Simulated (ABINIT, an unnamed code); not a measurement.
KI (Pm-3m), treated twice.

Symmetry: Pm-3m, No. 221, cubic system. The conventional cell has a = 4.291 Å, b = 4.291 Å, c = 4.291 Å, α = 90.00°, β = 90.00°, γ = 90.00°. Nearest to K lie 8 I at 3.72 Å. Nearest to I lie 8 K at 3.72 Å. Farther neighbours and most contacts between anions are not listed.

```
K I
1.0
     4.29120    0.00000    0.00000
     0.00000    4.29120    0.00000
     0.00000    0.00000    4.29120
K I
1 1
Cartesian
  0.0000 0.0000 0.0000
  2.1456 2.1456 2.1456
```

The cell and positions are those that the Materials Project relaxed with its own functionals (PBE, PBE+U or r2SCAN), kept fixed. This is not the form that KI usually takes at ambient conditions. Spin-orbit coupling is left out unless a run names it.

The first (ABINIT, G0W0 on LDA, norm-conserving files, 2×2×2 mesh, 60 bands, screening to 114.3 eV, Godby-Needs plasmon pole) moved the gap on the mesh from 2.98 eV to 4.90 eV.

**Question.** What gap does the second give (ABINIT, G0W0 on LDA, norm-conserving files, 2×2×2 mesh, 136 bands, screening to 176.9 eV, Godby-Needs plasmon pole)?

5.06 eV, that is +0.16 eV from the first. More bands and a higher cutoff deepen the correlation part, unequally for the two edges.

In the G0W0 run levels were corrected at 2 k points alone, so a gap called «on the mesh» is the least over those, and an edge elsewhere would be missed.

The 2×2×2 mesh is coarse for this cell, which bears on the long-range parts of exchange and screening.

Wall times in the study that this comes from, which may hold more runs than are used here (ABINIT, LDA, KI, 2 atoms, cutoff 32 Ha), all on 1 thread of Arm Neoverse V2, shared host:

| run | k-mesh | bands | screening cutoff | frequencies | wall time |
| --- | --- | --- | --- | --- | --- |
| SCF | 6×6×6 | – | – | – | 27 s |
| states at fixed density | 2×2×2 | 148 | – | – | 68 s |
| screening | 2×2×2 | 60 | 4.2 Ha | plasmon pole | 5.8 s |
| G0W0 self-energy | 2×2×2 | 60 | 4.2 Ha | plasmon pole | 7.5 s |
| screening | 2×2×2 | 136 | 6.5 Ha | plasmon pole | 18 s |
| G0W0 self-energy | 2×2×2 | 136 | 6.5 Ha | plasmon pole | 54 s |

Each time is that of one step. Some steps read the files of earlier runs, which need not all be listed here.

[Paths, hosts, dates, memory and timing lines, banners, echoed tables and standing remarks are left out of the program output.]

[Logs are printed without paths, hosts, clocks, repeated set-up lines and the standing remarks that a program may print on its own settings, such as how far it seeks lower states.]

[Runs of the session that timed out or met a known fault of the program may be left out.]

[Hosts, paths, dates, database ids (printed as entryN), source tags and the programs' standing remarks are cut or masked in the printed files.]

[G0W0 gaps are taken among the corrected bands and points alone; a level outside them can change the order at an edge.]

[Where the unnamed code stands beside ABINIT at settings called matched, ABINIT's density can come from a denser mesh and the files from another edition; pairs whose starting gaps differed by over 0.03 eV were left out, so agreement reads better than it is.]
